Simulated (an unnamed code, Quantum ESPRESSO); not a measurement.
# Angle-resolved view of monolayer H-MoSe2, part 4 of 5

Wanted: the bands by layer, the work function or ionisation potential, and valence spectra of monolayer H-MoSe2.

From the literature, measured:
- Band energy, conduction band Q point against Fermi level: 0.86 eV (scanning tunneling spectroscopy; MBE-grown single layer on graphite; 77 K; sample bias relative to Fermi level; depends on doping and substrate alignment; compare only differences between critical points). “Probing critical point energies of transition metal dichalcogenides: surprising indirect gap of single layer SL-WSe2”, 2014, arxiv:1412.8487.
- Band energy, valence band apex at K against Fermi level: -2.09 eV (ARPES, He I; about one layer on sapphire(001), Se cap removed; 300 K; relative to the Fermi level, so depends on doping, substrate and possible charging). “Large-area epitaxial growth of MoSe2 via an incandescent molybdenum source”, 2015, arxiv:1509.02694.
- Band energy, valence band maximum at K above the valence band state at Gamma: 0.4 eV (scanning tunnelling spectroscopy; single-layer MoSe2 on hBN/Ru(0001), graphene and HOPG; 77 K; Approximate separation stated generally for spectra on three different substrates). “Band gap renormalization and work function tuning in MoSe2/hBN/Ru(0001) heterostructures”, 2016, arxiv:1609.01777.

The unnamed code and Quantum ESPRESSO 7.5; DFT, LDA, plane-wave PAW, default files, scalar-relativistic (the session's first sound run).

So far. Step 4 (Bands by layer): The largest force component on a free atom is 0.118 eV/Å. The relaxation held a dispersion term that this run leaves out, so the two needn't agree; the term doesn't enter the levels.

## (7) Projected DOS and spectra

Level of this step: DFT, LDA, plane waves, ultrasoft GBRV pseudopotentials, scalar-relativistic (Quantum ESPRESSO).

projwfc.x splits the states by atom and shell, which the spectra need, since each shell has its own cross section.

Contents of projwfc.in:

```
&projwfc
  prefix = 'pes'
  outdir = './tmp'
  filpdos = 'pes'
  ngauss = 0
  degauss = 0.00882
  DeltaE = 0.05
  Emin = -29.45
  Emax = 12.55
/
```

Launch:

```
OMP_NUM_THREADS=1 mpirun -n 4 projwfc.x -in projwfc.in > projwfc.out
```

Log:

```text
[banner, memory and clock lines left out]
Program PROJWFC v.7.5 starts

          URL

     ./tmp/pes.save/

     IMPORTANT: XC functional enforced from input :
     Exchange-correlation= PZ
                           (   1   1   0   0   0   0   0)
     Any further DFT definition will be discarded
     Please, verify this is what you really want

     negative rho (up, down):  2.656E-03 0.000E+00

     Gaussian broadening (read from input): ngauss,degauss=   0    0.008820

     Calling projwave ....
     one sub-group per band group will be used

     linear algebra parallelized on   4 procs

  Problem Sizes
  natomwfc =           21
  nx       =           11
  nbnd     =           21
  nkstot   =           19
  npwx     =         1257
  nkb      =           54

     Atomic states used for projection
     (read from pseudopotential files):

     state #   1: atom   1 (Se ), wfc  1 (l=0 m= 1)
     state #   2: atom   1 (Se ), wfc  2 (l=1 m= 1)
     state #   3: atom   1 (Se ), wfc  2 (l=1 m= 2)
     state #   4: atom   1 (Se ), wfc  2 (l=1 m= 3)
     state #   5: atom   2 (Mo ), wfc  1 (l=0 m= 1)
     state #   6: atom   2 (Mo ), wfc  2 (l=1 m= 1)
     state #   7: atom   2 (Mo ), wfc  2 (l=1 m= 2)
     state #   8: atom   2 (Mo ), wfc  2 (l=1 m= 3)
     state #   9: atom   2 (Mo ), wfc  3 (l=2 m= 1)
     state #  10: atom   2 (Mo ), wfc  3 (l=2 m= 2)
     state #  11: atom   2 (Mo ), wfc  3 (l=2 m= 3)
     state #  12: atom   2 (Mo ), wfc  3 (l=2 m= 4)
     state #  13: atom   2 (Mo ), wfc  3 (l=2 m= 5)
     state #  14: atom   2 (Mo ), wfc  4 (l=0 m= 1)
     state #  15: atom   2 (Mo ), wfc  5 (l=1 m= 1)
     state #  16: atom   2 (Mo ), wfc  5 (l=1 m= 2)
     state #  17: atom   2 (Mo ), wfc  5 (l=1 m= 3)
     state #  18: atom   3 (Se ), wfc  1 (l=0 m= 1)
     state #  19: atom   3 (Se ), wfc  2 (l=1 m= 1)
     state #  20: atom   3 (Se ), wfc  2 (l=1 m= 2)
     state #  21: atom   3 (Se ), wfc  2 (l=1 m= 3)

 k =   0.0000000000  0.0000000000  0.0000000000
==== e(   1) =   -60.75166 eV ====
     psi = 0.966*[#   5]+0.010*[#   2]+0.010*[#  19]+0.010*[#  14]+0.001*[#   1]
          +0.001*[#  18]
    |psi|^2 = 1.000
==== e(   2) =   -34.97922 eV ====
     psi = 0.978*[#   6]+0.008*[#  15]+0.004*[#   2]+0.004*[#  19]+0.003*[#   1]
          +0.003*[#  18]
    |psi|^2 = 1.000
==== e(   3) =   -34.78758 eV ====
     psi = 0.490*[#   7]+0.490*[#   8]+0.009*[#  16]+0.009*[#  17]
    |psi|^2 = 1.000
==== e(   4) =   -34.78758 eV ====
     psi = 0.490*[#   7]+0.490*[#   8]+0.009*[#  16]+0.009*[#  17]
    |psi|^2 = 1.000
==== e(   5) =   -14.49567 eV ====
     psi = 0.375*[#  14]+0.301*[#   1]+0.301*[#  18]+0.013*[#   5]+0.004*[#   2]
          +0.004*[#  19]+0.002*[#   9]
    |psi|^2 = 0.999
==== e(   6) =   -13.37677 eV ====
     psi = 0.412*[#  15]+0.286*[#   1]+0.286*[#  18]+0.015*[#   6]
    |psi|^2 = 0.999
==== e(   7) =    -5.64683 eV ====
     psi = 0.290*[#   2]+0.290*[#  19]+0.264*[#   9]+0.055*[#  14]+0.035*[#   1]
          +0.035*[#  18]+0.019*[#   5]
    |psi|^2 = 0.987
==== e(   8) =    -2.39922 eV ====
     psi = 0.352*[#  12]+0.352*[#  13]+0.071*[#   3]+0.071*[#   4]+0.071*[#  20]
          +0.071*[#  21]+0.001*[#  16]+0.001*[#  17]
    |psi|^2 = 0.992
==== e(   9) =    -2.39922 eV ====
     psi = 0.352*[#  12]+0.352*[#  13]+0.071*[#   3]+0.071*[#   4]+0.071*[#  20]
          +0.071*[#  21]+0.001*[#  16]+0.001*[#  17]
    |psi|^2 = 0.992
==== e(  10) =    -1.90372 eV ====
     psi = 0.489*[#   2]+0.489*[#  19]+0.008*[#  15]+0.007*[#   6]
    |psi|^2 = 0.995
==== e(  11) =    -1.34881 eV ====
     psi = 0.323*[#  10]+0.323*[#  11]+0.086*[#   3]+0.086*[#   4]+0.086*[#  20]
          +0.086*[#  21]
    |psi|^2 = 0.991
==== e(  12) =    -1.34881 eV ====
     psi = 0.323*[#  10]+0.323*[#  11]+0.086*[#   3]+0.086*[#   4]+0.086*[#  20]
          +0.086*[#  21]
    |psi|^2 = 0.991
==== e(  13) =    -0.31259 eV ====
     psi = 0.678*[#   9]+0.143*[#   2]+0.143*[#  19]+0.006*[#   1]+0.006*[#  18]
          +0.002*[#   5]
    |psi|^2 = 0.977
==== e(  14) =     2.84628 eV ====
     psi = 0.167*[#  10]+0.167*[#  11]+0.160*[#   3]+0.160*[#   4]+0.160*[#  20]
          +0.160*[#  21]
    |psi|^2 = 0.975
==== e(  15) =     2.84628 eV ====
     psi = 0.167*[#  10]+0.167*[#  11]+0.160*[#   3]+0.160*[#   4]+0.160*[#  20]
          +0.160*[#  21]
    |psi|^2 = 0.975
==== e(  16) =     3.15810 eV ====
     psi = 0.172*[#   3]+0.172*[#   4]+0.172*[#  20]+0.172*[#  21]+0.141*[#  12]
          +0.141*[#  13]+0.011*[#  16]+0.011*[#  17]
    |psi|^2 = 0.992
[...]
psi = 0.172*[#   3]+0.172*[#   4]+0.172*[#  20]+0.172*[#  21]+0.141*[#  12]
          +0.141*[#  13]+0.011*[#  16]+0.011*[#  17]
[...]
psi = 0.123*[#  14]+0.037*[#   1]+0.037*[#  18]+0.018*[#   9]+0.011*[#   2]
          +0.011*[#  19]
[...]
psi = 0.072*[#  15]+0.024*[#   1]+0.024*[#  18]
[...]
psi = 0.238*[#  14]+0.066*[#   1]+0.066*[#  18]+0.021*[#   2]+0.021*[#  19]
          +0.011*[#   9]
[...]
psi = 0.136*[#  14]+0.034*[#   1]+0.034*[#  18]+0.010*[#   2]+0.010*[#  19]
          +0.002*[#   9]
[...]
k =   0.0000000000  0.0962250449  0.0000000000
[...]
+0.004*[#  14]
[...]
+0.003*[#  18]
[...]
psi = 0.490*[#   7]+0.490*[#   8]+0.009*[#  16]+0.009*[#  17]
[...]
+0.014*[#   5]+0.004*[#   2]+0.004*[#  19]+0.003*[#   9]+0.001*[#   3]
          +0.001*[#   4]+0.001*[#  20]+0.001*[#  21]
[...]
+0.003*[#  11]
[...]
+0.034*[#  18]+0.017*[#   5]+0.002*[#  12]+0.002*[#  13]+0.002*[#  16]
          +0.002*[#  17]
[...]
+0.077*[#  21]+0.018*[#  14]+0.006*[#   1]+0.006*[#  18]+0.002*[#  16]
          +0.002*[#  17]
[...]
+0.075*[#  21]+0.004*[#  16]+0.004*[#  17]
[...]
+0.029*[#   4]+0.029*[#  20]+0.029*[#  21]+0.014*[#  15]+0.003*[#   6]

[...]
+0.090*[#  21]
[...]
+0.074*[#   4]+0.074*[#  20]+0.074*[#  21]+0.004*[#   6]
[...]
+0.007*[#  13]+0.007*[#  18]+0.004*[#  16]+0.004*[#  17]+0.002*[#   3]
          +0.002*[#   4]+0.002*[#  20]+0.002*[#  21]+0.001*[#   5]
[...]
+0.129*[#  21]+0.022*[#   1]+0.022*[#  18]+0.017*[#  15]+0.003*[#   2]
[...]
+0.144*[#  21]+0.024*[#  14]+0.014*[#   1]+0.014*[#  18]+0.012*[#   2]
          +0.012*[#  19]+0.009*[#   9]+0.002*[#  16]+0.002*[#  17]
[...]
+0.006*[#  20]+0.006*[#  21]
[...]
+0.009*[#  21]+0.006*[#  12]+0.006*[#  13]+0.003*[#   9]
[...]
k =   0.0000000000  0.2886751346  0.0000000000
[...]
+0.002*[#   4]+0.002*[#  19]+0.002*[#  20]+0.002*[#  21]
[...]
+0.001*[#   1]+0.001*[#  18]
[...]
+0.001*[#   4]+0.001*[#  20]+0.001*[#  21]
[...]
+0.003*[#   2]+0.003*[#  19]
[...]
+0.002*[#  16]+0.002*[#  17]
[...]
+0.002*[#   7]+0.002*[#   8]
[...]
+0.111*[#  21]+0.022*[#  16]+0.022*[#  17]
[...]
+0.008*[#  10]+0.008*[#  11]
[...]
+0.010*[#  16]+0.010*[#  17]+0.010*[#  18]+0.009*[#  14]
[...]
+0.009*[#  18]+0.004*[#  14]+0.002*[#  16]+0.002*[#  17]
[...]
+0.124*[#  21]+0.008*[#  16]+0.008*[#  17]
[...]
+0.007*[#   4]+0.007*[#  20]+0.007*[#  21]+0.005*[#   5]
[...]
k =   0.0000000000  0.3849001794  0.0000000000
[...]
+0.002*[#  16]+0.002*[#  17]+0.002*[#   1]+0.002*[#  18]
[...]
+0.002*[#   1]+0.002*[#  18]+0.001*[#   2]+0.001*[#  19]
[...]
+0.002*[#   4]+0.002*[#  20]+0.002*[#  21]
[...]
+0.003*[#   9]+0.003*[#  19]
[...]
+0.011*[#  18]+0.004*[#   6]
[...]
+0.005*[#   7]+0.005*[#   8]
[...]
+0.149*[#  21]+0.030*[#  16]+0.030*[#  17]
[...]
+0.004*[#   1]+0.004*[#  18]+0.002*[#  16]+0.002*[#  17]
[...]
+0.084*[#  21]+0.005*[#  16]+0.005*[#  17]
[...]
k =   0.0000000000  0.4811252243  0.0000000000
[...]
+0.004*[#  16]+0.004*[#  17]+0.002*[#   1]+0.002*[#  18]
[...]
k =   0.0000000000 -0.5773502691  0.0000000000
[...]
k =   0.0833333333  0.1443375673  0.0000000000
[...]
psi = 0.490*[#   7]+0.490*[#   8]+0.008*[#  16]+0.008*[#  17]
[...]
k =   0.0833333333  0.2405626121  0.0000000000
[...]
k =   0.0833333333  0.3367876570  0.0000000000
[...]
k =   0.0833333333  0.4330127018  0.0000000000
[...]
k =   0.0833333333  0.5292377467  0.0000000000
[...]
k =   0.1666666667  0.2886751346  0.0000000000
[...]
k =   0.1666666667  0.3849001794  0.0000000000
[...]
k =   0.1666666667  0.4811252243  0.0000000000
[...]
k =   0.1666666667  0.5773502691  0.0000000000
[...]
+0.007*[#   2]+0.007*[#  19]+0.002*[#   1]+0.002*[#  18]
[...]
+0.014*[#  21]+0.011*[#  12]+0.011*[#  13]+0.004*[#   5]
[...]
k =   0.2500000000  0.4330127018  0.0000000000
[...]
+0.002*[#  17]+0.002*[#   1]+0.002*[#  18]+0.002*[#  14]
[...]
+0.001*[#   2]+0.001*[#  19]+0.001*[#   1]+0.001*[#  18]
[...]
+0.003*[#  16]+0.003*[#  17]
[...]
+0.007*[#  16]+0.007*[#  17]+0.002*[#   1]+0.002*[#  18]
[...]
k =   0.2500000000  0.5292377467  0.0000000000
[...]
+0.004*[#  21]+0.002*[#  16]+0.002*[#  17]
[...]
+0.002*[#  18]+0.001*[#  16]+0.001*[#  17]
[...]
+0.146*[#  21]+0.009*[#  15]+0.003*[#   1]+0.003*[#  18]
[...]
+0.001*[#   1]+0.001*[#  18]
[...]
+0.003*[#   1]+0.003*[#  18]
[...]
+0.016*[#  15]+0.002*[#   6]
[...]
+0.004*[#   2]+0.004*[#  19]
[...]
+0.002*[#  16]+0.002*[#  17]
[...]
+0.004*[#  20]+0.004*[#  21]+0.004*[#   1]+0.004*[#  18]
[...]
+0.024*[#   3]+0.024*[#   4]+0.024*[#  20]+0.024*[#  21]+0.007*[#   5]
          +0.006*[#   2]+0.006*[#  19]+0.004*[#   9]+0.001*[#   1]+0.001*[#  18]

[...]
+0.019*[#  20]+0.019*[#  21]+0.013*[#  12]+0.013*[#  13]+0.010*[#   5]
          +0.005*[#   2]+0.005*[#  19]+0.003*[#   1]+0.003*[#  18]+0.002*[#   9]

[...]
+0.014*[#   2]+0.014*[#  19]+0.005*[#  12]+0.005*[#  13]+0.004*[#   3]
          +0.004*[#   4]+0.004*[#  20]+0.004*[#  21]+0.002*[#   9]
[...]
k =   0.3333333333  0.5773502691  0.0000000000
[...]
+0.004*[#  21]
[...]
+0.003*[#  18]+0.001*[#  12]+0.001*[#  13]
[...]
+0.003*[#  21]+0.001*[#  12]+0.001*[#  13]
[...]
+0.004*[#  21]
[...]
+0.030*[#  13]+0.005*[#   7]+0.005*[#   8]+0.004*[#   2]+0.004*[#  19]

[...]
psi = 0.425*[#   1]+0.425*[#  18]+0.074*[#  10]+0.074*[#  11]
[...]
+0.142*[#  21]
[...]
+0.137*[#  14]+0.005*[#   5]
[...]
+0.102*[#  17]+0.053*[#  12]+0.053*[#  13]+0.006*[#   7]+0.006*[#   8]

[...]
+0.050*[#  18]+0.015*[#  16]+0.015*[#  17]+0.005*[#   7]+0.005*[#   8]

[...]
+0.009*[#   6]
[...]
+0.036*[#  18]
[...]
psi = 0.390*[#  12]+0.390*[#  13]+0.048*[#   3]+0.048*[#   4]+0.048*[#  20]
          +0.048*[#  21]+0.011*[#  16]+0.011*[#  17]
[...]
==== e(  14) =     1.34768 eV ====
     psi = 0.815*[#   9]+0.062*[#  14]+0.027*[#   3]+0.027*[#   4]+0.027*[#  20]
          +0.027*[#  21]
    |psi|^2 = 0.985
==== e(  15) =     2.59458 eV ====
     psi = 0.257*[#  10]+0.257*[#  11]+0.102*[#   3]+0.102*[#   4]+0.102*[#  20]
          +0.102*[#  21]
    |psi|^2 = 0.921
==== e(  16) =     3.12068 eV ====
     psi = 0.329*[#  12]+0.329*[#  13]+0.149*[#   2]+0.149*[#  19]+0.009*[#  16]
          +0.009*[#  17]+0.005*[#   1]+0.005*[#  18]
    |psi|^2 = 0.986
==== e(  17) =     4.45463 eV ====
     psi = 0.265*[#  10]+0.265*[#  11]+0.192*[#   2]+0.192*[#  19]+0.039*[#   1]
          +0.039*[#  18]
    |psi|^2 = 0.992
==== e(  18) =     6.51370 eV ====
     psi = 0.188*[#  16]+0.188*[#  17]+0.037*[#  12]+0.037*[#  13]+0.018*[#   3]
          +0.018*[#   4]+0.018*[#  20]+0.018*[#  21]
    |psi|^2 = 0.523
==== e(  19) =     6.77884 eV ====
     psi = 0.386*[#  14]+0.030*[#   3]+0.030*[#   4]+0.030*[#  20]+0.030*[#  21]
          +0.015*[#   5]+0.009*[#   9]
    |psi|^2 = 0.531
==== e(  20) =     8.83810 eV ====

    |psi|^2 = 0.002
==== e(  21) =     9.76947 eV ====
     psi = 0.211*[#  16]+0.211*[#  17]+0.029*[#   1]+0.029*[#  18]+0.018*[#   2]
          +0.018*[#  19]+0.009*[#  12]+0.009*[#  13]
    |psi|^2 = 0.535

Lowdin Charges:

     Atom #   1: total charge =   5.5843, s =  1.5854,
     Atom #   1: total charge =   5.5843, p =  3.9989, pz=  1.4710, px=  1.2640, py=  1.2640,
     Atom #   1: total charge =   5.5843, d =  0.0000, dz2=  0.0000, dxz=  0.0000, dyz=  0.0000, dx2-y2=  0.0000, dxy=  0.0000,
     Atom #   2: total charge =  14.7209, s =  2.3695,
     Atom #   2: total charge =  14.7209, p =  7.2408, pz=  2.4348, px=  2.4030, py=  2.4030,
     Atom #   2: total charge =  14.7209, d =  5.1107, dz2=  1.1047, dxz=  0.9739, dyz=  0.9739, dx2-y2=  1.0291, dxy=  1.0291,
     Atom #   3: total charge =   5.5843, s =  1.5854,
     Atom #   3: total charge =   5.5843, p =  3.9989, pz=  1.4710, px=  1.2640, py=  1.2640,
     Atom #   3: total charge =   5.5843, d =  0.0000, dz2=  0.0000, dxz=  0.0000, dyz=  0.0000, dx2-y2=  0.0000, dxy=  0.0000,
     Spilling Parameter:   0.0042
```

This step gave:

* gap from the DOS mesh: 1.484 eV
* share of occupied states in no projected shell: 0.006 of the occupied states in the window

This run's widths, added to any smearing of the DOS itself: Gaussian 0.45 eV, Lorentzian 0.2 eV plus 0.08 an eV of depth. Table of intensity by binding energy, zero at the valence-band maximum; values in % of the maximum within 13 eV:

```tsv
binding energy (eV)	21.2 eV	40.8 eV	1486.7 eV	2984.3 eV	9251.7 eV
-1	3.49	3.32	3.56	3.05	1.28
0	35.2	40.6	32.3	24.1	7.54
1	89.6	75.1	87.7	74.8	28.0
2	85.5	72.1	84.4	72.3	27.8
3	87.6	73.2	87.2	75.3	29.6
4	65.5	49.5	70.9	65.9	31.1
5	65.8	49.0	67.2	60.4	25.2
6	15.0	10.7	16.3	15.3	7.18
7	3.72	2.97	4.90	4.98	2.99
8	1.83	1.70	3.45	3.93	2.97
9	1.12	1.37	3.71	4.67	4.08
10	0.768	1.56	5.61	7.56	7.17
11	0.562	2.95	12.8	17.9	17.6
12	-	10.4	48.7	68.7	68.5
13	-	11.2	59.9	85.4	85.5
14	-	4.11	24.7	35.4	35.6
15	-	1.56	8.75	12.5	12.5
16	-	0.786	3.89	5.48	5.42
```

Spectra as before, but with a recipe of its own (widths, and in some runs the light), which changes peak heights and what is resolved: Gaussian 0.45 eV, Lorentzian 0.2 eV plus 0.08 times the binding energy, linear light, analyser at 30°, emission 60° from the normal, Fermi edge at 300 K; some photon energies differ too.

[end of part 4 of 5]

[Logs are printed without paths, hosts, clocks, repeated set-up lines and the standing remarks that a program may print on its own settings, such as how far it seeks lower states.]

[Hosts, paths, dates, database ids (printed as entryN), source tags and the programs' standing remarks are cut or masked in the printed files.]

[Maps of the electrostatic potential energy from the unnamed code leave out the sawtooth potential of an applied field or a dipole correction, so their vacuum need not be flat; work functions include it.]
